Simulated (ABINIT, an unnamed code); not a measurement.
# Na2H6Pt (Fm-3m): G0W0 with ABINIT, start to end, part 3 of 3

Aim: the G0W0 gap of Na2H6Pt (Fm-3m) on LDA, step by step.

ABINIT 10.8.3.22 (patched build); LDA and many-body steps on it, plane waves. Known limits of the many-body steps: not at the basis limit; no spin polarisation; d states lean on the start; no spin-orbit coupling; coarse k mesh.

So far. Step 4 (Empty states on the mesh, 2×2×2 mesh, 73 bands): On this mesh the gap is 3.341 eV. The earlier step found 3.300 eV, so this mesh misses an edge. Step 5 (Screening, 2×2×2 mesh, 67 bands, screening to 98 eV): Local fields lower ε∞ by 19 %. On a Γ-centred mesh this coarse the value itself is usually too large, while a short band sum pulls it down.

## Step 6: Self-energy, 2×2×2 mesh, 67 bands, screening to 98 eV

The self-energy is evaluated for the states that the input lists, and the levels follow from it, in one-shot runs by the linearised quasiparticle equation.

This step: G0W0 on LDA, plane waves, norm-conserving pseudopotentials.

Input file run.abi:

```
acell 3*1.0 Angstrom
rprim 
  0.000000000000 3.629315950000 3.629315950000
  3.629315950000 0.000000000000 3.629315950000
  3.629315950000 3.629315950000 0.000000000000
ntypat 3
znucl 11 1 78
natom 9
typat 1 1 2 2 2 2 2 2 3
xred 
  0.750000000000 0.750000000000 0.750000000000
  0.250000000000 0.250000000000 0.250000000000
  0.774464350000 0.774464350000 0.225535650000
  0.225535650000 0.774464350000 0.225535650000
  0.774464350000 0.225535650000 0.225535650000
  0.225535650000 0.225535650000 0.774464350000
  0.774464350000 0.225535650000 0.774464350000
  0.225535650000 0.774464350000 0.774464350000
  0.000000000000 0.000000000000 0.000000000000
pp_dirpath "pseudos"
pseudos "Na.upf, H.upf, Pt.upf"
ecut 38
ngkpt 2 2 2
nshiftk 1
shiftk 0 0 0
kptopt 1
chksymbreak 0
istwfk *1
occopt 1
irdwfk 1
optdriver 4
nband 67
gwcalctyp 0
ecutsigx 38
symsigma 1
nkptgw 3
kptgw 
  0.5000000000 0.0000000000 0.0000000000
  0.5000000000 0.5000000000 0.0000000000
  0.0000000000 0.0000000000 0.0000000000
bdgw 
  20 23
  20 23
  19 24
ecuteps 3.6
irdscr 1
ppmodel 1
indata_prefix "in"
outdata_prefix "out"
tmpdata_prefix "tmp"
```

Started as:

```console
abinit run.abi > log
```

Numbers of over 12 decimals in the logs are rounded to 6 here.

The log of the run:

```text
.Version 10.8.3.22 of ABINIT. v10.8.2 released Aug 2026.

 Symmetries : space group Fm -3 m (#225); Bravais cF (face-center cubic)
[... echo of the input left out ...]
== DATASET  1 ==================================================================
-   mpi_nproc: 1, omp_nthreads: -1 (-1 if OMP is not activated)

--- !DatasetInfo
iteration_state: {dtset: 1, }
dimensions: {natom: 9, nkpt: 3, mband: 67, nsppol: 1, nspinor: 1, nspden: 1, mpw: 7239, }
cutoff_energies: {ecut:  38.0, pawecutdg:  -1.0, }
electrons: {nelect:   4.20000000E+01, charge:   0.00000000E+00, occopt:   1.00000000E+00, tsmear:   1.00000000E-02, }

 SIGMA: Calculation of the GW corrections

 Based on a program developped by R.W. Godby, V. Olevano, G. Onida, and L. Reining.
 Incorporated in ABINIT by V. Olevano, G.-M. Rignanese, and M. Torrent.
.Using double precision arithmetic ; gwpc =  8

[... cell and pseudopotentials left out ...]
--------------------------------------------------------------------------------

 ==== K-mesh for the wavefunctions ====
 Number of points in the irreducible wedge :     3
[... list of points left out ...]
 Together with 48 symmetry operations and time-reversal symmetry
 yields     8 points in the full Brillouin Zone.

 ==== Q-mesh for screening function ====
 Number of points in the irreducible wedge :     3
[... list of points left out ...]
 Together with 48 symmetry operations and time-reversal symmetry
 yields     8 points in the full Brillouin Zone.

 vcoul_init : cutoff-mode = AUXILIARY_FUNCTION
 q-points for optical limit:   1
     1)      0.000010    0.000020    0.000030
 setmesh: FFT mesh size selected  =    54x   54x   54
          total number of points  =       157464

 Number of electrons calculated from density =   42.0000; Expected =   42.0000
 average of density, n =  0.065095
 r_s =    1.5421
 omega_plasma =   24.6110 [eV]

 === KS Band Gaps ===
  >>>> For spin  1
   Minimum direct gap =   4.1149 [eV], located at k-point      :   0.5000  0.5000  0.0000
   Fundamental gap    =   3.3410 [eV], Top of valence bands at :   0.5000  0.0000  0.0000
                                       Bottom of conduction at :   0.5000  0.5000  0.0000
 SIGMA fundamental parameters:
 PLASMON POLE MODEL  1
 number of plane-waves for SigmaX                 7239
 number of plane-waves for SigmaC and W            181
 number of plane-waves for wavefunctions          7239
 number of bands                                    67
 number of independent spin polarizations            1
 number of spinorial components                      1
 number of k-points in IBZ                           3
 number of q-points in IBZ                           3
 number of symmetry operations                      48
 number of k-points in BZ                            8
 number of q-points in BZ                            8
 number of frequencies for dSigma/dE                 9
 frequency step for dSigma/dE [eV]                0.25
 number of omega for Sigma on real axis              0
 max omega for Sigma on real axis  [eV]           0.00
 zcut for avoiding poles [eV]                     0.10

 EPSILON^-1 parameters (SCR file):
 dimension of the eps^-1 matrix on file            181
 dimension of the eps^-1 matrix used               181
 number of plane-waves for wavefunctions          7239
 number of bands                                    67
 number of q-points in IBZ                           3
 number of frequencies                               2
 number of real frequencies                          1
 number of imag frequencies                          1

 matrix elements of self-energy operator (all in [eV])

 Perturbative Calculation

--- !SelfEnergy_ee
iteration_state: {dtset: 1, }
kpoint     : [   0.500,    0.000,    0.000, ]
spin       : 1
KS_gap     :    5.659
QP_gap     :    8.002
Delta_QP_KS:    2.343
data: !SigmaeeData |
     Band     E0 <VxcDFT>   SigX SigC(E0)      Z dSigC/dE  Sig(E)    E-E0       E
       20   0.268 -12.043 -14.985   2.218   0.817  -0.224 -12.635  -0.592  -0.324
       21   0.268 -12.043 -14.985   2.218   0.817  -0.224 -12.635  -0.592  -0.324
       22   5.927 -13.071  -8.494  -2.469   0.831  -0.204 -11.320   1.751   7.678
       23   5.927 -13.071  -8.494  -2.469   0.831  -0.204 -11.320   1.751   7.678

--- !SelfEnergy_ee
iteration_state: {dtset: 1, }
kpoint     : [   0.500,    0.500,    0.000, ]
spin       : 1
KS_gap     :    4.115
QP_gap     :    6.345
Delta_QP_KS:    2.230
data: !SigmaeeData |
     Band     E0 <VxcDFT>   SigX SigC(E0)      Z dSigC/dE  Sig(E)    E-E0       E
       20  -0.506 -11.507 -14.575   2.229   0.816  -0.226 -12.191  -0.685  -1.191
       21  -0.506 -11.507 -14.575   2.229   0.816  -0.226 -12.191  -0.685  -1.191
       22   3.609 -12.084  -7.961  -2.277   0.837  -0.194 -10.539   1.545   5.154
       23   6.972 -10.590  -5.865  -2.790   0.846  -0.182  -8.952   1.637   8.609

--- !SelfEnergy_ee
iteration_state: {dtset: 1, }
kpoint     : [   0.000,    0.000,    0.000, ]
spin       : 1
KS_gap     :    5.839
QP_gap     :    8.078
Delta_QP_KS:    2.239
data: !SigmaeeData |
     Band     E0 <VxcDFT>   SigX SigC(E0)      Z dSigC/dE  Sig(E)    E-E0       E
       19   0.071 -11.809 -14.794   2.219   0.815  -0.227 -12.434  -0.625  -0.554
       20   0.071 -11.809 -14.794   2.219   0.815  -0.227 -12.434  -0.625  -0.554
       21   0.071 -11.809 -14.794   2.219   0.815  -0.227 -12.434  -0.625  -0.554
       22   5.910  -9.452  -4.524  -3.018   0.845  -0.183  -7.837   1.614   7.525
       23   7.578 -14.647  -9.643  -2.578   0.821  -0.219 -12.657   1.991   9.569
       24   7.578 -14.647  -9.643  -2.578   0.821  -0.219 -12.657   1.991   9.569

 New Fermi energy :        8.874628E-02 Ha ,    2.414909E+00 eV

 === QP Band Gaps ===
  >>>> For spin  1
   Minimum direct gap =   6.3446 [eV], located at k-point      :   0.5000  0.5000  0.0000
   Fundamental gap    =   5.4776 [eV], Top of valence bands at :   0.5000  0.0000  0.0000
                                       Bottom of conduction at :   0.5000  0.5000  0.0000

== END DATASET(S) ==============================================================
================================================================================

 -outvars: echo values of variables after computation  --------
           etotal      0.0000000000E+00
            nband          67
             nkpt           3
          spgroup         225
 [... the other variables as echoed above ...]

 Calculation completed.
```

This step gave:

| Property | Result |
| --- | --- |
| G0W0 gap on the points computed | 5.478 eV |
| starting gap on the mesh | 3.341 eV |
| k of the valence top | 0.5, 0, 0 |
| k of the conduction bottom | 0.5, 0.5, 0 |
| Z at the valence top | 0.817 |
| Z at the conduction bottom | 0.837 |
| least direct G0W0 gap on the computed points | 6.345 eV |

The gap on the mesh goes from 3.34 eV to 5.48 eV, a correction of +2.14 eV. The start differs from the 3.30 eV found before because the two sample other k points.

Limits: finite bands, cutoff and mesh; no spin polarisation; d states lean on the start; no spin-orbit coupling; coarse k mesh. v1 is the top filled band, c1 the lowest empty one. Levels before and after the correction, in eV, zero at the valence-band top of each column:

|  | conduction bottom | valence top |
| --- | --- | --- |
| Kohn-Sham | 3.34 | 0.00 |
| G0W0 | 5.48 | 0.00 |

|  | level | energy (eV) |
| --- | --- | --- |
| Kohn-Sham | (0.5 0 0) v2-v1 | 0.000 |
| Kohn-Sham | (0.5 0 0) c1-c2 | 5.659 |
| Kohn-Sham | (0.5 0.5 0) v2-v1 | -0.774 |
| Kohn-Sham | (0.5 0.5 0) c1 | 3.341 |
| Kohn-Sham | (0.5 0.5 0) c2 | 6.704 |
| G0W0 | (0.5 0 0) v2-v1 | 0.000 |
| G0W0 | (0.5 0 0) c1-c2 | 8.002 |
| G0W0 | (0.5 0.5 0) v2-v1 | -0.867 |
| G0W0 | (0.5 0.5 0) c1 | 5.478 |
| G0W0 | (0.5 0.5 0) c2 | 8.933 |

## Step 8: What came out

| Quantity | Value |
| --- | --- |
| LDA gap | 3.28 eV, indirect |
| G0W0 gap on the mesh | 5.48 eV |
| G0W0 gap over the zone (rigid shift) | 5.42 eV |
| GW settings | 2×2×2 mesh, 67 bands, screening to 98 eV, Godby-Needs plasmon pole |
| known limits | not at the basis limit; no spin polarisation; d states lean on the start; no spin-orbit coupling; coarse k mesh |

G0W0 moves the gap on the mesh from 3.34 eV to 5.48 eV (+2.14 eV), with Z of 0.82 and 0.84 at the edges. The mesh misses the band edges by 0.06 eV in all; a rigid shift gives 5.42 eV for the zone. Local fields lower the RPA ε∞ on this mesh from 5.08 to 4.11; a Γ-centred mesh this coarse tends to raise both, most where the direct gap is narrow, while a short band sum lowers them. Bands and cutoff are finite, so the gap is not at the basis limit. The miss can reach some tenths of an eV and take either sign; the mesh is an error of its own. A denser mesh or path gives a starting gap of 3.28 eV: the GW mesh misses a band edge, so its gaps are not the fundamental one. The 2×2×2 mesh is coarse for this cell, which bears on the long-range parts of exchange and screening. The runs have no spin polarisation. For a closed low-spin shell that is the natural state; where a d or f shell is open it is a constraint, and the gap is then not the crystal's own. With d states at the gap, one-shot GW leans hard on its start. The many-body steps are scalar-relativistic: spin-orbit coupling is not in them.

[Paths, hosts, dates, memory and timing lines, banners, echoed tables and standing remarks are left out of the program output.]

[Logs are printed without paths, hosts, clocks, repeated set-up lines and the standing remarks that a program may print on its own settings, such as how far it seeks lower states.]

[Runs of the session that timed out or met a known fault of the program may be left out.]

[Hosts, paths, dates, database ids (printed as entryN), source tags and the programs' standing remarks are cut or masked in the printed files.]

[G0W0 gaps are taken among the corrected bands and points alone; a level outside them can change the order at an edge.]

[Where the unnamed code stands beside ABINIT at settings called matched, ABINIT's density can come from a denser mesh and the files from another edition; pairs whose starting gaps differed by over 0.03 eV were left out, so agreement reads better than it is.]
